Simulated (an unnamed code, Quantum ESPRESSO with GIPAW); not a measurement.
# GIPAW on a substituted supercell, Mo2Mg2Sr2K2O11, part 2 of 2

The unnamed code and Quantum ESPRESSO with GIPAW; PBE.

So far. Step 2 (Field gradients): Valence density in the ac plane at fractional y = 0.000, with atoms of Mo and Mg and Sr and O within 0.2 Å of it. It is the smooth field of the valence electrons, not physical close to the nuclei.

## 3. The SCF step for GIPAW

Level of this step: DFT, PBE, plane-wave PAW (pslibrary 1.0.0 recipes), scalar-relativistic, ground state (Quantum ESPRESSO with GIPAW).

The magnetic response is built on the occupied wave functions of its own program, converged tightly since errors pass straight into the currents.

A patched development version of Quantum ESPRESSO. The PAW files were made with ld1.x from the pslibrary 1.0.0 recipes, with GIPAW reconstruction switched on.

File scf.in:

```
&control
  calculation = 'scf'
  prefix = 'x'
  outdir = './tmp/'
  pseudo_dir = './'
/
&system
  ibrav = 0
  nat = 19
  ntyp = 5
  ecutwfc = 60
  ecutrho = 390
  nbnd = 76
  nosym = .true.
/
&electrons
  conv_thr = 1.0d-09
  mixing_beta = 0.7
  electron_maxstep = 100
/
ATOMIC_SPECIES
  Mo 95.950 Mo.pbe-spn-kjpaw_psl.1.0.0-gipaw.UPF
  Mg 24.305 Mg.pbe-spnl-kjpaw_psl.1.0.0-gipaw.UPF
  Sr 87.620 Sr.pbe-spn-kjpaw_psl.1.0.0-gipaw.UPF
  K 39.098 K.pbe-spn-kjpaw_psl.1.0.0-gipaw.UPF
  O 15.999 O.pbe-n-kjpaw_psl.1.0.0-gipaw.UPF
CELL_PARAMETERS angstrom
  5.61664404 -0.02210329 -0.00040768
  -0.02210329 5.67643495 -0.00090640
  -0.00058119 -0.00129219 8.10873331
ATOMIC_POSITIONS crystal
  Mo 1.00201030 0.00026991 -0.01042810
  Mo 0.50136204 0.50009137 0.47628536
  Mg 1.00245722 1.00127894 0.50151502
  Mg 0.50209124 0.50035472 0.01040235
  Sr 0.50209524 1.00033984 0.21313447
  Sr 0.50183380 1.00026092 0.74750883
  K 0.00221288 0.50017369 0.76217731
  K 0.00199498 0.50035510 0.23328859
  O 0.27881334 0.75279992 0.49730462
  O 0.74651818 0.23473277 0.98625800
  O 0.25764231 0.76593855 -0.01395205
  O 0.72348599 0.24653843 0.49687480
  O 0.25222365 0.23826565 0.99371691
  O 0.72325082 0.70901946 0.55923424
  O 0.27873280 0.28973763 0.55717495
  O 0.75208521 0.76238356 0.99356711
  O 0.00213079 0.00029136 0.23442206
  O 1.00194967 0.00047780 0.75932361
  O 0.50251253 0.50143339 0.25422692
K_POINTS automatic
  2 2 2 1 1 1
```

Run with:

```
$ mpirun -np 4 pw.x -nk 2 -in scf.in > scf.out
```

Log:

```text
bravais-lattice index     =            0
     lattice parameter (alat)  =      10.6140  a.u.
     unit-cell volume          =    1744.5986 (a.u.)^3
     number of atoms/cell      =           19
     number of atomic types    =            5
     number of electrons       =       152.00
     number of Kohn-Sham states=           76
     kinetic-energy cutoff     =      60.0000  Ry
     charge density cutoff     =     390.0000  Ry
     scf convergence threshold =      1.0E-09
     mixing beta               =       0.7000
     number of iterations used =            8  plain     mixing
     Exchange-correlation= SLA-PW-PBX-PBC
                           (   1   4   3   4   0   0   0)
[...]
Mo               14.00    95.95000     Mo( 1.00)
     Mg               10.00    24.30500     Mg( 1.00)
     Sr               10.00    87.62000     Sr( 1.00)
     K                 9.00    39.09800     K ( 1.00)
     O                 6.00    15.99900     O ( 1.00)

     No symmetry found
[...]
number of k points=     4
[...]
Dense  grid:   226935 G-vectors     FFT dimensions: (  72,  72, 100)

     Smooth grid:   109469 G-vectors     FFT dimensions: (  54,  54,  75)

     Check: negative core charge=   -0.000007

     Initial potential from superposition of free atoms

     starting charge     151.9435, renormalised to     152.0000
     Starting wfcs are  106 randomized atomic wfcs

     Self-consistent Calculation

     iteration #  1     ecut=    60.00 Ry     beta= 0.70
     Davidson diagonalization with overlap
     ethr =  1.00E-02,  avg # of iterations =  1.0

     total energy              =   -2211.69102319 Ry
     estimated scf accuracy    <       8.30421120 Ry

     iteration #  2     ecut=    60.00 Ry     beta= 0.70
     Davidson diagonalization with overlap
     ethr =  5.46E-03,  avg # of iterations = 14.5

     total energy              =   -2210.73266095 Ry
     estimated scf accuracy    <      42.66661894 Ry

     iteration #  3     ecut=    60.00 Ry     beta= 0.70
     Davidson diagonalization with overlap
     ethr =  5.46E-03,  avg # of iterations =  9.0

     total energy              =   -2216.49417414 Ry
     estimated scf accuracy    <       1.34128335 Ry

     iteration #  4     ecut=    60.00 Ry     beta= 0.70
     Davidson diagonalization with overlap
     ethr =  8.82E-04,  avg # of iterations =  6.8

     total energy              =   -2217.09230894 Ry
     estimated scf accuracy    <       0.23157497 Ry

     iteration #  5     ecut=    60.00 Ry     beta= 0.70
     Davidson diagonalization with overlap
     ethr =  1.52E-04,  avg # of iterations =  7.8

     total energy              =   -2217.05767250 Ry
     estimated scf accuracy    <       0.14359978 Ry

     iteration #  6     ecut=    60.00 Ry     beta= 0.70
     Davidson diagonalization with overlap
     ethr =  9.45E-05,  avg # of iterations =  8.0

     total energy              =   -2217.12745942 Ry
     estimated scf accuracy    <       0.11849878 Ry

[...]
total energy              =   -2217.12737582 Ry
[...]
iteration # 48     ecut=    60.00 Ry     beta= 0.70
     Davidson diagonalization with overlap
     ethr =  2.60E-12,  avg # of iterations =  1.5

     total energy              =   -2217.12737582 Ry
     estimated scf accuracy    <          2.1E-09 Ry

     iteration # 49     ecut=    60.00 Ry     beta= 0.70
     Davidson diagonalization with overlap
     ethr =  1.36E-12,  avg # of iterations =  2.0

     total energy              =   -2217.12737582 Ry
     estimated scf accuracy    <          1.3E-09 Ry

     iteration # 50     ecut=    60.00 Ry     beta= 0.70
     Davidson diagonalization with overlap
     ethr =  8.25E-13,  avg # of iterations =  3.2

     End of self-consistent calculation
     [one-electron energies left out]

!    total energy              =   -2217.12737582 Ry
     total all-electron energy =    -33781.435492 Ry
     estimated scf accuracy    <          2.3E-10 Ry

     The total energy is the sum of the following terms:
     one-electron contribution =    -477.66868736 Ry
     hartree contribution      =     314.87404621 Ry
     xc contribution           =    -215.94273769 Ry
     ewald contribution        =    -754.15147292 Ry
     one-center paw contrib.   =   -1084.23852406 Ry

     convergence has been achieved in  50 iterations
[...]
JOB DONE.
```

## 4. Magnetic response

A weak, long-wave magnetic field induces currents, and the field that they make at each nucleus is its shielding.

File nmr.in:

```
&inputgipaw
  job = 'nmr'
  prefix = 'x'
  tmp_dir = './tmp/'
  restart_mode = 'from_scratch'
  verbosity = 'low'
  q_gipaw = 0.01
  spline_ps = .true.
  conv_threshold = 1.0d-12
  use_nmr_macroscopic_shape = .false.
  pawproj(1) = .true.
  pawproj(2) = .true.
  pawproj(3) = .true.
  pawproj(4) = .true.
  pawproj(5) = .true.
/
```

Run with:

```
$ mpirun -np 4 gipaw.x -in nmr.in > nmr.out
```

Log:

```text
[banner, memory and clock lines left out]
[a note of our patched build left out]

     Parallelizing q-star over 1 images

     IMPORTANT: XC functional enforced from input :
     Exchange-correlation= PBE
                           (   1   4   3   4   0   0   0)
     Any further DFT definition will be discarded
     Please, verify this is what you really want

     Check: negative core charge=   -0.000007
[...]
projs nearly linearly dependent: l=0  n1,n2= 1, 2  s=  0.99482265
[...]
projs nearly linearly dependent: l=0  n1,n2= 1, 2  s=  0.99266918
[...]
projs nearly linearly dependent: l=0  n1,n2= 1, 2  s=  0.99585241
[...]
alpha_pv=    146.2622 eV

     spline_ps is .false., expect some extrapolation errors

     q-space interpolation up to    72.00 Rydberg

     GIPAW job: nmr
     NMR macroscopic correction: no
[...]
Computing the magnetic susceptibility     isolve=0    ethr=  0.1000E-11
     Starting from scratch
     k-point #    1 of     4      pool #  1
[...]
End of magnetic susceptibility calculation

     f-sum rule (1st term):
          -145.8598         -0.0302          0.0001
            -0.0298       -146.1944          0.0002
             0.0002          0.0002       -146.9807

     f-sum rule (2nd term):
            -2.4976          0.0059         -0.0003
             0.0060         -2.4968         -0.0002
            -0.0003         -0.0002         -2.4818

     f-sum rule (should be  -149.4809):
          -148.3574         -0.0243         -0.0001
            -0.0238       -148.6912         -0.0000
            -0.0001         -0.0001       -149.4625

[... susceptibilities left out ...]
     Contributions to the NMR chemical shifts: -------------------------------

     Macroscopic shape contribution in ppm:                    0.00
             0.0000          0.0000          0.0000
             0.0000          0.0000          0.0000
             0.0000          0.0000          0.0000

     Core contribution in ppm:

     Atom  1  Mo  pos: (  1.002003 -0.003668 -0.015128)  core sigma:        3896.59
     Atom  2  Mo  pos: (  0.499341  0.503329  0.687489)  core sigma:        3896.59
     Atom  3  Mg  pos: (  0.998457  1.007870  0.723796)  core sigma:         412.82
     Atom  4  Mg  pos: (  0.500117  0.503699  0.014901)  core sigma:         412.82
     Atom  5  Sr  pos: (  0.498133  1.008956  0.307501)  core sigma:        3441.03
     Atom  6  Sr  pos: (  0.497816  1.008754  1.078970)  core sigma:        3441.03
     Atom  7  K   pos: (  0.000166  0.505310  1.100264)  core sigma:        1193.41
     Atom  8  K   pos: (  0.000002  0.505616  0.336715)  core sigma:        1193.41
     Atom  9  O   pos: (  0.275797  0.759596  0.717810)  core sigma:         271.07
     Atom 10  O   pos: (  0.745487  0.234065  1.423755)  core sigma:         271.07
     Atom 11  O   pos: (  0.254628  0.773076 -0.020285)  core sigma:         271.07
     Atom 12  O   pos: (  0.722459  0.246200  0.717239)  core sigma:         271.07
     Atom 13  O   pos: (  0.251181  0.239579  1.434558)  core sigma:         271.07
[...]
Atom 19  O   pos: (  0.500509  0.504731  0.366906)  core sigma:         271.07

     Bare contribution in ppm:

     Atom  1  Mo  pos: (  1.002003 -0.003668 -0.015128)  bare sigma:        -334.20
[...]
Atom  2  Mo  pos: (  0.499341  0.503329  0.687489)  bare sigma:        -312.64
[...]
Atom  3  Mg  pos: (  0.998457  1.007870  0.723796)  bare sigma:          99.92
[...]
Atom  4  Mg  pos: (  0.500117  0.503699  0.014901)  bare sigma:         101.11
[...]
Atom  5  Sr  pos: (  0.498133  1.008956  0.307501)  bare sigma:         110.01
[...]
Atom  6  Sr  pos: (  0.497816  1.008754  1.078970)  bare sigma:         111.60
[...]
Atom  6  Sr  pos: (  0.497816  1.008754  1.078970)  para_lq sigma:         802.12
[...]
Atom  7  K   pos: (  0.000166  0.505310  1.100264)  para_lq sigma:         107.52
[...]
Atom  8  K   pos: (  0.000002  0.505616  0.336715)  para_lq sigma:         108.12
[...]
Atom  9  O   pos: (  0.275797  0.759596  0.717810)  para_lq sigma:        -223.64
[...]
Atom 10  O   pos: (  0.745487  0.234065  1.423755)  para_lq sigma:        -221.02
[...]
Atom 11  O   pos: (  0.254628  0.773076 -0.020285)  para_lq sigma:        -221.02
[...]
Atom 12  O   pos: (  0.722459  0.246200  0.717239)  para_lq sigma:        -223.60
[...]
Atom 13  O   pos: (  0.251181  0.239579  1.434558)  para_lq sigma:        -220.48
[...]
Atom 19  O   pos: (  0.500509  0.504731  0.366906)  para_lq sigma:        -218.36
[...]
Total NMR chemical shifts in ppm: ---------------------------------------
     (adopting the Simpson convention for anisotropy and asymmetry)-----------

     Atom  1  Mo  pos: (  1.002003 -0.003668 -0.015128)  Total sigma:       -1147.86
[...]
Mo      1    anisotropy:    368.07    eta:    0.5275
[...]
Atom  2  Mo  pos: (  0.499341  0.503329  0.687489)  Total sigma:       -1144.84
[...]
Mo      2    anisotropy:    383.29    eta:    0.4344
[...]
Atom  3  Mg  pos: (  0.998457  1.007870  0.723796)  Total sigma:         564.03
[...]
Mg      3    anisotropy:     12.85    eta:    0.4801
[...]
Atom  4  Mg  pos: (  0.500117  0.503699  0.014901)  Total sigma:         566.22
[...]
Mg      4    anisotropy:     69.81    eta:    0.2321
[...]
Atom  5  Sr  pos: (  0.498133  1.008956  0.307501)  Total sigma:        3028.97
[...]
Sr      5    anisotropy:     51.78    eta:    0.2823
[...]
Atom  6  Sr  pos: (  0.497816  1.008754  1.078970)  Total sigma:        3048.05
[...]
Sr      6    anisotropy:   -149.22    eta:    0.4947
[...]
Atom  7  K   pos: (  0.000166  0.505310  1.100264)  Total sigma:        1157.69
[...]
K       7    anisotropy:    -40.27    eta:    0.4198
[...]
Atom  8  K   pos: (  0.000002  0.505616  0.336715)  Total sigma:        1169.02
[...]
K       8    anisotropy:    -24.62    eta:    0.8893
[...]
Atom  9  O   pos: (  0.275797  0.759596  0.717810)  Total sigma:        -234.05
[...]
O       9    anisotropy:    156.73    eta:    0.9482
[...]
Atom 10  O   pos: (  0.745487  0.234065  1.423755)  Total sigma:        -191.99
[...]
O      10    anisotropy:   -122.59    eta:    0.2900
[...]
Atom 11  O   pos: (  0.254628  0.773076 -0.020285)  Total sigma:        -192.02
[...]
O      11    anisotropy:   -122.69    eta:    0.2866
[...]
Atom 12  O   pos: (  0.722459  0.246200  0.717239)  Total sigma:        -232.97
[...]
O      12    anisotropy:    156.15    eta:    0.9280
[...]
Atom 13  O   pos: (  0.251181  0.239579  1.434558)  Total sigma:        -204.10
[...]
O      13    anisotropy:   -178.46    eta:    0.2931
[...]
Atom 14  O   pos: (  0.720397  0.713587  0.807192)  Total sigma:        -271.52
[...]
O      14    anisotropy:   -234.52    eta:    0.6198
[...]
Atom 15  O   pos: (  0.277533  0.291595  0.804319)  Total sigma:        -266.01
[...]
O      15    anisotropy:   -230.90    eta:    0.6112
[...]
Atom 16  O   pos: (  0.748976  0.767305  1.434221)  Total sigma:        -205.02
[...]
O      16    anisotropy:   -178.46    eta:    0.2980
[...]
Atom 17  O   pos: (  0.002105  0.000232  0.338432)  Total sigma:        -182.29
[...]
O      17    anisotropy:   -193.07    eta:    0.8462
[...]
Atom 18  O   pos: (  1.001861 -0.003635  1.096152)  Total sigma:        -228.98
[...]
O      18    anisotropy:    174.79    eta:    0.8400
[...]
Atom 19  O   pos: (  0.500509  0.504731  0.366906)  Total sigma:         -97.86
[...]
O      19    anisotropy:   -188.91    eta:    0.5088
[...]
```

This build of gipaw.x prints that it isn't audited and that its numbers are no references by themselves.

The f-sum rule, a check on cutoff and mesh, is missed by at most 1.1 electrons on its diagonal, or 0.06 an atom.

A miss over 0.008 electrons an atom is taken as too large, so these shieldings are not used. Thin k sampling, cutoff and PAW data all enter the sum rule, and none was varied here.

## 5. Sites, surroundings and quadrupolar couplings

The field gradients don't hang on that run, so they can still be read by class. Neighbours count within bond cut-offs, each next neighbour once. C_Q is for 17O, 25Mg, 39K, 87Sr and 95Mo.

| atom | surroundings | further | mean bond (Å) | C_Q (MHz) | η_Q |
| --- | --- | --- | --- | --- | --- |
| Mo1 | Mo[6] | nearest cations 4 K, 6 Mg, 4 Sr | 1.944 | -2.41 | 0.51 |
| Mo2 | Mo[5] | nearest cations 4 K, 5 Mg, 4 Sr | 1.864 | -8.63 | 0.30 |
| Mg3 | Mg[6] | nearest cations 4 K, 6 Mo, 4 Sr | 2.180 | 10.85 | 0.09 |
| Mg4 | Mg[5] | nearest cations 4 K, 5 Mo, 4 Sr | 2.035 | 12.19 | 0.24 |
| Sr5 | Sr[10] | nearest cations 4 K, 4 Mg, 4 Mo, 1 Sr | 2.786 | 19.68 | 0.83 |
| Sr6 | Sr[10] | nearest cations 4 K, 4 Mg, 4 Mo, 1 Sr | 2.732 | 42.4 | 0.07 |
| K7 | K[10] | nearest cations 1 K, 4 Mg, 4 Mo, 4 Sr | 2.793 | 4.20 | 0.13 |
| K8 | K[12] | nearest cations 1 K, 4 Mg, 4 Mo, 4 Sr | 2.943 | -1.59 | 0.30 |
| O9 | O bound to K2MgMoSr2 | - | 2.628 | -2.03 | 0.93 |
| O10 (×2) | O bound to K2MgMoSr2 | - | 2.504 | -1.74 | 0.27 |
| O12 | O bound to K2MgMoSr2 | - | 2.629 | -2.03 | 0.96 |
| O13 | O bound to K2MgMoSr2 | - | 2.505 | -1.36 | 0.15 |
| O14 | O bound to K2MgMoSr | - | 2.521 | -3.34 | 0.72 |
| O15 | O bound to K2MgMoSr | - | 2.516 | -3.35 | 0.73 |
| O16 | O bound to K2MgMoSr2 | - | 2.505 | -1.35 | 0.16 |
| O17 | O bound to K2MgMoSr2 | - | 2.576 | 1.15 | 0.67 |
| O18 | O bound to K2MgMoSr2 | - | 2.542 | 0.42 | 0.51 |
| O19 | O bound to K2MgMoSr2 | - | 2.520 | -2.18 | 0.66 |

## 6. Results

| Quantity | Value |
| --- | --- |
| 17O, O bound to K2MgMoSr | 2 atoms, mean P_Q 3.62 MHz |
| 17O, O bound to K2MgMoSr2 | 9 atoms, mean P_Q 1.65 MHz |
| 25Mg, Mg with 6 neighbours | 1 atom, mean P_Q 10.86 MHz |
| 25Mg, Mg with 5 neighbours | 1 atom, mean P_Q 12.30 MHz |
| 39K, K with 10 neighbours | 1 atom, mean P_Q 4.21 MHz |
| 39K, K with 12 neighbours | 1 atom, mean P_Q 1.61 MHz |
| 87Sr, Sr with 10 neighbours | 2 atoms, mean P_Q 32.15 MHz |
| 95Mo, Mo with 6 neighbours | 1 atom, mean P_Q 2.51 MHz |
| 95Mo, Mo with 5 neighbours | 1 atom, mean P_Q 8.76 MHz |

The shieldings were not obtained, since the f-sum rule is missed by 1.1 electrons; the structure and its quadrupolar couplings stand. The cell grew by 1.1 % in volume. One random arrangement in a small cell stands for the disorder here; a real sample averages over many. In tests on four oxide crystals this set-up gave field gradients 4 to 9 % above those of a second PAW code at oxygen, and 6 % below at Al in corundum.

[Banner, clock, file and message-heading lines were taken out of the pw.x and gipaw.x logs.]

[Logs are printed without paths, hosts, clocks, repeated set-up lines and the standing remarks that a program may print on its own settings, such as how far it seeks lower states.]

[Hosts, paths, dates, database ids (printed as entryN), source tags and the programs' standing remarks are cut or masked in the printed files.]

[Where a shifted k mesh is named, it is that of the shielding runs; field gradients and relaxations by the unnamed code can have run on the unshifted mesh.]

[This study's Quantum ESPRESSO runs used a patched development version (8.0dev).]
